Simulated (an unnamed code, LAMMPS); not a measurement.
# Ionic liquid MMIM+ methanesulfonate with water at 350 K (132 atoms): a short ab initio trajectory

How do the atoms of ionic liquid MMIM+ methanesulfonate with water at 350 K (132 atoms) move, and what local order do they keep?

Program: the unnamed code. Level of theory: Kohn-Sham DFT, revPBE+D4, PAW (set soft_2), plane waves. Results are calculated unless marked as measured.

## Step 1: Starting point

The cell holds 132 atoms: 30 C, 10 N, 68 H, 5 S and 19 O. Its edges and angles: a = 11.116 Å, b = 11.116 Å, c = 11.116 Å, α = 90.0°, β = 90.0°, γ = 90.0°. 5 MMIM+, 5 methanesulfonate, 4 H2O placed at random, at 1.25 g/cm³; overlaps pushed apart, then 10 ps at 700 K with MMFF94 bonds, angles, torsions, charges and radii (Halgren, J. Comput. Chem. 17, 490 (1996)) in harmonic and 12-6 forms; SPC/E water (Berendsen, Grigera and Straatsma, J. Phys. Chem. 91, 6269 (1987)); charges of ions scaled by 0.8. Snapshot after 30 ps at 350 K and fixed volume.

What the set-up can't give: The network of contacts between molecules at the start is that of the classical potential that made the cell. The density was typed from a rule of thumb and may lie off the real one at this temperature. Sampling is at Γ alone, for a cell whose shortest periodic width is 11 Å.

## Step 2: Making the structure

A classical potential supplies the starting structure, since it reaches far longer times than DFT.

This step: classical MD, MMFF94 bonds, angles, torsions, charges and radii (Halgren, J. Comput. Chem. 17, 490 (1996)) in harmonic and 12-6 forms; SPC/E water (Berendsen, Grigera and Straatsma, J. Phys. Chem. 91, 6269 (1987)); charges of ions scaled by 0.8 (LAMMPS 22 Jul 2025 - Update 4).

Input file in.lmp:

```
# ionic liquid MMIM+ methanesulfonate with water
units real
atom_style full
boundary p p p
bond_style harmonic
angle_style harmonic
dihedral_style opls
improper_style harmonic
special_bonds lj 0 0 0.5 coul 0 0 0.75
read_data data.lmp
neigh_modify delay 0 every 1 check yes one 4000
comm_modify cutoff 12.0
timestep 0.5
thermo_style custom step time temp pe press density
thermo_modify norm yes
# push overlapping molecules apart
pair_style soft 2.6
pair_coeff * * 0.0
variable a equal ramp(1,60)
fix ad all adapt 1 pair soft a * * v_a
velocity all create 700 599228 mom yes dist gaussian
fix lim all nve/limit 0.03
fix lan all langevin 700 700 50 599229 zero yes
thermo 1000
run 3000 post no
unfix ad
pair_style lj/cut/coul/long 9.0
pair_modify mix arithmetic tail yes
pair_coeff 1 1 0.0678 3.3680   # C
pair_coeff 2 2 0.0721 3.1460   # N
pair_coeff 3 3 0.0678 3.5860   # C
pair_coeff 4 4 0.0678 3.3270   # C
pair_coeff 5 5 0.0216 2.5400   # H
pair_coeff 6 6 0.2681 3.4180   # S
# [... 22 lines left out ...]
compute msd all msd com yes
thermo 7500
fix md all nvt temp 350 350 100
run 30000 post no
print "== T350: mean square displacement over the hold $(c_msd[4]:%.2f) A^2"
unfix md
uncompute msd
write_dump all custom T350.dump id type xs ys zs modify sort id
```

Started as:

```console
$ lmp -in in.lmp -log none -nocite
```

Numbers of over 12 decimals in the logs are rounded to 6 here.

What it wrote:

```text
LAMMPS (22 Jul 2025 - Update 4)
Reading data file ...
  orthogonal box = (0 0 0) to (11.11631 11.11631 11.11631)
  132 atoms
  orthogonal box = (0 0 0) to (11.11631 11.11631 11.11631)
  123 bonds
  199 angles
  145 dihedrals
  25 impropers
WARNING: Bond/angle/dihedral extent > half of periodic box length
   Step          Time           Temp          PotEng         Press         Density
         0   0              700            0.59383848     695.59585      1.2489988
      1000   500            604.37146      2.3101384      33677.756      1.2489988
      2000   1000           604.27017      2.1718587      22978.032      1.2489988
      3000   1500           606.35673      2.076381       34527.971      1.2489988
WARNING: Bond/angle/dihedral extent > half of periodic box length
PPPM initialization ...
[... 34 lines left out ...]
WARNING: Bond/angle/dihedral extent > half of periodic box length
   Step          Time           Temp          PotEng         Press         Density
[... 4 lines left out ...]
WARNING: Bond/angle/dihedral extent > half of periodic box length
WARNING: Bond/angle/dihedral extent > half of periodic box length
   Step          Time           Temp          PotEng         Press         Density
[... 2 lines left out ...]
     30000   29000          332.02662     -1.8981749     -7106.5148      1.2489988
     37500   36500          339.17844     -1.9305881     -3058.8388      1.2489988
     45000   44000          333.33655     -1.9314476      1617.737       1.2489988
     47000   46000          366.57055     -1.9027755     -3301.0732      1.2489988
WARNING: Bond/angle/dihedral extent > half of periodic box length
== T350: mean square displacement over the hold 3.94 A^2
```

The input also reads data.lmp (atoms, bonds and types; not printed here).

## Step 3: Single point at the start

The forces at the start show how far the geometry lies from a minimum of this functional.

Input file input.yaml:

```yaml
crystal:
  lattice:
    - [11.11631, 0.0, 0.0]
    - [0.0, 11.11631, 0.0]
    - [0.0, 0.0, 11.11631]
  atoms:
    - { symbol: C, position: [0.43985, 0.93268, 0.34326] }
    - { symbol: "N", position: [0.32754, 0.90007, 0.39772] }
    - { symbol: C, position: [0.30925, 0.90304, 0.52022] }
    - { symbol: C, position: [0.20357, 0.84264, 0.5378] }
    - { symbol: "N", position: [0.15121, 0.81345, 0.4322] }
    - { symbol: C, position: [0.04186, 0.73936, 0.42278] }
    - { symbol: C, position: [0.22637, 0.85277, 0.34837] }
    - { symbol: H, position: [0.44651, 0.86254, 0.27527] }
    - { symbol: H, position: [0.52058, 0.92237, 0.39714] }
    - { symbol: H, position: [0.43119, 0.02179, 0.29841] }
    - { symbol: H, position: [0.37414, 0.93877, 0.58302] }
    - { symbol: H, position: [0.15252, 0.81398, 0.6152] }
    - { symbol: H, position: [0.0654, 0.64634, 0.45156] }
    - { symbol: H, position: [0.97533, 0.77696, 0.48648] }
    - { symbol: H, position: [0.00141, 0.73768, 0.33173] }
    - { symbol: H, position: [0.21959, 0.83052, 0.25079] }
    - { symbol: C, position: [0.72147, 0.78116, 0.56864] }
    - { symbol: "N", position: [0.76182, 0.66507, 0.52211] }
    - { symbol: C, position: [0.7778, 0.56504, 0.59347] }
    - { symbol: C, position: [0.80506, 0.47546, 0.51225] }
    - { symbol: "N", position: [0.81728, 0.52433, 0.39862] }
    - { symbol: C, position: [0.86001, 0.46476, 0.29753] }
    - { symbol: C, position: [0.77694, 0.63615, 0.40399] }
    - { symbol: H, position: [0.6801, 0.77493, 0.65162] }
    - { symbol: H, position: [0.67157, 0.8356, 0.51169] }
    - { symbol: H, position: [0.81112, 0.8364, 0.57801] }
    - { symbol: H, position: [0.76022, 0.56789, 0.68523] }
    - { symbol: H, position: [0.81772, 0.37584, 0.51834] }
    - { symbol: H, position: [0.92648, 0.52387, 0.25022] }
    - { symbol: H, position: [0.89511, 0.36757, 0.32425] }
    - { symbol: H, position: [0.77643, 0.45275, 0.2402] }
    - { symbol: H, position: [0.76961, 0.69889, 0.32882] }
    [... 94 atom lines left out ...]
    - { symbol: O, position: [0.70335, 0.96493, 0.2602] }
    - { symbol: H, position: [0.72624, 0.00262, 0.33861] }
    - { symbol: H, position: [0.75929, 0.89683, 0.2422] }
    - { symbol: O, position: [0.94742, 0.02943, 0.46082] }
    - { symbol: H, position: [0.87121, 0.07714, 0.45786] }
    - { symbol: H, position: [0.99435, 0.04316, 0.38532] }
kpoints:
  mp_grid: { grid: [1, 1, 1] }
hamiltonian:
  xc: revpbe
  dispersion: d4
scf:
  occupations: { method: gaussian, width: 0.05 }
output:
  forces: true
```

Started as:

```console
$ dft run input.yaml --threads 4 --pin off --max-ram 8192MiB --backend cpu --events-out ev --progress --plain --runs-dir out
```

What it wrote:

```text
Engine: dft, aarch64-unknown-linux-gnu
Pseudopotentials: kind: paw
Pseudopotential: C, paw, valence charge 4, recommended cutoff 420 eV (normal), C.paw
Pseudopotential: N, paw, valence charge 5, recommended cutoff 420 eV (normal), N.paw
Pseudopotential: H, paw, valence charge 1, recommended cutoff 420 eV (normal), H.paw
Pseudopotential: S, paw, valence charge 6, recommended cutoff 420 eV (normal), S.paw
Pseudopotential: O, paw, valence charge 6, recommended cutoff 420 eV (normal), O.paw
Functional definition: revPBE
  parameter kappa = 1.245
  parameter beta = 0.066725
  exchange = pbe_x(kappa = kappa, mu = beta*pi^2/3)
  correlation = pbe_c(beta = beta)
Crystal: 132 atoms, lattice volume = 1373.669 Å³
Basis set: ecut = 420 eV, 26961 PW (Γ), exchange–correlation on 150×150×150 points (8 copies of the dense FFT grid, shifted against one another)
Bands: 323, of which v1, the nominal top of the filled ones, is band 191 counted from 1 (190 counted from 0)
Symmetry: 1 space group operations
Space group: P1 (ITA 1), of the structure as read, at distance tolerance 1.1e-4 Å
k-points: 1
Non-local potential: C, projectors of the file, l = 0: 2, l = 1: 2, l = 2: 1
Non-local potential: N, projectors of the file, l = 0: 2, l = 1: 2, l = 2: 1
Non-local potential: H, projectors of the file, l = 0: 2, l = 1: 1
Non-local potential: S, projectors of the file, l = 0: 2, l = 1: 2, l = 2: 2
Non-local potential: O, projectors of the file, l = 0: 2, l = 1: 2, l = 2: 1
PAW form: soft (Blöchl's): semilocal exchange-correlation on the pseudo side does not see the compensation charge
PAW frozen core: C, regenerated for the run's functional, and the local potential with it (the file was generated under x = pbe(κ = 0.804, μ = 0.219515), c = pbe(β = 0.066725))
PAW frozen core: N, regenerated for the run's functional, and the local potential with it (the file was generated under x = pbe(κ = 0.804, μ = 0.219515), c = pbe(β = 0.066725))
PAW frozen core: S, regenerated for the run's functional, and the local potential with it (the file was generated under x = pbe(κ = 0.804, μ = 0.219515), c = pbe(β = 0.066725))
PAW frozen core: O, regenerated for the run's functional, and the local potential with it (the file was generated under x = pbe(κ = 0.804, μ = 0.219515), c = pbe(β = 0.066725))
PAW one-centre angular grid: C, 110 points (default); XC on 64 Gauss nodes
PAW one-centre angular grid: N, 110 points (default); XC on 64 Gauss nodes
PAW one-centre angular grid: H, 110 points (default); XC on 64 Gauss nodes
PAW one-centre angular grid: S, 110 points (default); XC on 64 Gauss nodes
PAW one-centre angular grid: O, 110 points (default); XC on 64 Gauss nodes
Initial density: superposition of atomic densities (neutral atoms: chi_scale 0, normalization atom), corrected by the library's trained network
Initial wavefunctions: pseudopotential atomic-orbital guess
Functional: x = revpbe(κ = 1.245, μ = 0.219515), c = pbe(β = 0.066725)
SCF iter   1: F=—  HF=-27836.428850 eV  |F-HF|=—  |Δ(HF+E_count)|=         —  Δρ=6.89e-3  dr2=8.25e-1  ethr=1.77e-3  ⟨swp⟩=5.0  Hψ=1396  notcnv=0  defer=111
preconditioner: auto → Resta (q_TF=auto, 2.204 Å⁻¹)  ε∞=2.5  [insulator: Δε(μ)=3.532 eV  Ē_g=15.728 eV  σ=0.050 eV  W_gap=1.00  n_scr=250 (ndim 8)  ℏωp=19.1 eV  f_vac=0.206  D(μ)=0.00/eV (n_scr^D=0)  ε∞_Penn≈2.5]
SCF iter   2: F=—  HF=-27836.256807 eV  |F-HF|=—  |Δ(HF+E_count)|=   1.72e-1  Δρ=3.23e-3  dr2=1.71e-1  ethr=2.16e-4  ⟨swp⟩=3.0  Hψ=548  notcnv=0  defer=127
SCF iter   3: F=—  HF=-27836.265406 eV  |F-HF|=—  |Δ(HF+E_count)|=   8.60e-3  Δρ=1.42e-3  dr2=4.14e-2  ethr=4.47e-5  ⟨swp⟩=2.0  Hψ=336  notcnv=0  defer=25
automatic band count: iteration 3 solves 221 bands in place of 323: the levels show a gap, and the empty bands left out lie too high to hold charge; the band table lists the bands solved (type scf.n_extra_bands for more)
SCF iter   4: F=—  HF=-27836.262475 eV  |F-HF|=—  |Δ(HF+E_count)|=   2.93e-3  Δρ=5.20e-4  dr2=4.62e-3  ethr=1.08e-5  ⟨swp⟩=2.0  Hψ=385  notcnv=0  defer=25
SCF iter   5: F=—  HF=-27836.262558 eV  |F-HF|=—  |Δ(HF+E_count)|=   8.36e-5  Δρ=2.48e-4  dr2=8.54e-4  ethr=1.21e-6  ⟨swp⟩=2.0  Hψ=421  notcnv=0  defer=25
SCF iter   6: F=—  HF=-27836.262633 eV  |F-HF|=—  |Δ(HF+E_count)|=   7.51e-5  Δρ=1.21e-4  dr2=1.76e-4  ethr=2.24e-7  ⟨swp⟩=3.0  Hψ=381  notcnv=0  defer=25
SCF iter   7: F=—  HF=-27836.262638 eV  |F-HF|=—  |Δ(HF+E_count)|=   4.29e-6  Δρ=3.61e-5  dr2=1.66e-5  ethr=4.60e-8  ⟨swp⟩=3.0  Hψ=381  notcnv=0  defer=25
SCF iter   8: F=—  HF=-27836.260581 eV  |F-HF|=—  |Δ(HF+E_count)|=   2.06e-3  Δρ=1.26e-5  dr2=1.84e-6  ethr=4.35e-9  ⟨swp⟩=2.0  Hψ=384  notcnv=0  defer=25
SCF iter   9: F=—  HF=-27836.260583 eV  |F-HF|=—  |Δ(HF+E_count)|=   1.96e-6  Δρ=4.67e-6  dr2=2.64e-7  ethr=4.83e-10  ⟨swp⟩=2.0  Hψ=383  notcnv=0  defer=25
SCF iter  10: F=-27836.260583 eV  HF=-27836.260583 eV  |F-HF|=1.19e-8  |Δ(HF+E_count)|=   3.03e-7  Δρ=2.06e-6  dr2=5.63e-8  ethr=2.62e-11  ⟨swp⟩=5.0  Hψ=828  notcnv=0
SCF 1 converged in 10 iterations: F = -27836.260583 eV  dr2 = 5.63e-8
  greatest PAW one-centre occupation: 0.881 electrons in one spin orbital (limit 2), on the O atom at site 116 (counted from 0), in its partial waves of l = 0
SCF converged after 10 iterations
Free energy (F): -27836.260583 eV
Harris-Foulkes:  -27836.260583 eV  (|F-HF|=1.19e-8)
Internal energy: -27836.260583 eV  (E = F + TS)
E sigma→0 (E₀):  -27836.260583 eV
Fermi energy:    2.004523 eV
--- Per-component energies (eV) ---
  E_band       = -2936.722668
  E_kinetic    = 8966.018198
  E_local      = -27767.685111  (includes V_loc(G=0)·N_el)
  E_nonlocal   = 2406.600595
  E_hartree    = 10089.004366
  E_xc         = -4561.741468
  E_vxc        = -5571.925536  (∫ρ·V_xc dr)
  E_paw        = -10379.620820  (= ΣΔE_a)
  E_vpaw       = -1147.692467  (= ΣTr[D̂ρ^β])
  E_aug_tail   = -0.043921  (compensation charges beyond the density's cutoff)
  E_ewald      = -6570.736157
  E_disp       = -17.136171  (pairwise vdW)
  E_core_change = -0.920095  (= ΣΔE_core)
  E_smearing   = -0.000000  (= −TS)
  E_closure    = 0.000000  (closes the sum)
  Σ components = -27836.260583   (vs F -27836.260583, Δ=0.00e0)
--- Forces (eV/Å), atoms counted from 1 ---
  atom   1  C     -0.37661279    -0.06279372    -2.34426358
  atom   2  N     -1.52893864     0.30288805     1.44348846
  atom   3  C     -0.50877653    -0.77812679     0.44871341
  atom   4  C     -0.90653542     0.06783820     2.51513222
  atom   5  N      0.44256396     0.19823431    -0.76145811
  atom   6  C     -0.14169812    -0.21721008     0.18129520
  atom   7  C      1.26415069    -0.85234737    -3.54398090
  atom   8  H      0.62352829     0.13058808    -0.56326829
  atom   9  H     -0.32482980     0.28711717     0.58732331
  atom  10  H      0.37614210    -0.42328958     0.39334080
  atom  11  H      0.09387666    -0.07133063    -0.01357648
  atom  12  H      0.46005233     0.37917927     0.65367693
  atom  13  H     -0.15747684     0.52008063    -0.19506171
  atom  14  H      0.31870351    -0.08663363    -0.33947002
[...]
atom 131  H      0.76707298    -0.18783775    -0.29607133
  atom 132  H     -1.03076641    -0.31129485     0.43036068
  max |Σ_I F_I| component: 1.82e-4 eV/Å
```

It took 10 s on 4 threads of Arm Neoverse V2, shared host; peak memory 1.6 GiB; 39 s of CPU time.

The run gave:

| Property | Result |
| --- | --- |
| free energy | -27836.2606 eV |
| free energy per atom | -210.8808 eV/atom |
| SCF cycles | 10 |
| r.m.s. force component | 1.014 eV/Å |
| longest force | 4.74 eV/Å |
| Fermi energy | 2.005 eV |

The r.m.s. force component of 1.0 eV/Å sets the starting point.

Neighbours are counted within 1.34 Å (H-C), 1.21 Å (H-O), 1.77 Å (C-C), 1.79 Å (C-N), 2.21 Å (C-S), 1.88 Å (O-S).

Length of the force by element and coordination:

| element | coordination | atoms | mean length of the force (eV/Å) | spread | least | most |
| --- | --- | --- | --- | --- | --- | --- |
| C | all | 30 | 1.98 | 1.08 | 0.316 | 4.74 |
| C | 3 | 15 | 1.87 | 0.899 | 0.519 | 3.86 |
| C | 4 | 15 | 2.10 | 1.23 | 0.316 | 4.74 |
| H | all | 68 | 1.10 | 0.668 | 0.119 | 3.57 |
| N | all | 10 | 1.88 | 0.875 | 0.709 | 3.36 |
| O | all | 19 | 1.73 | 0.957 | 0.415 | 3.43 |
| O | 1 | 15 | 2.01 | 0.878 | 0.415 | 3.43 |
| O | 2 | 4 | 0.672 | 0.193 | 0.503 | 0.996 |
| S | all | 5 | 2.1 | 0.566 | 1.24 | 2.75 |

(Part 1 of 2 ends here.)

[Logs are printed without paths, hosts, clocks, repeated set-up lines and the standing remarks that a program may print on its own settings, such as how far it seeks lower states.]

[Hosts, paths, dates, database ids (printed as entryN), source tags and the programs' standing remarks are cut or masked in the printed files.]

[The MMFF94 radii named for the starting cell were scaled by 0.96; in molecules described by MMFF94, hydrogen bound to N, O or S took a small fixed 12-6 site in their place.]
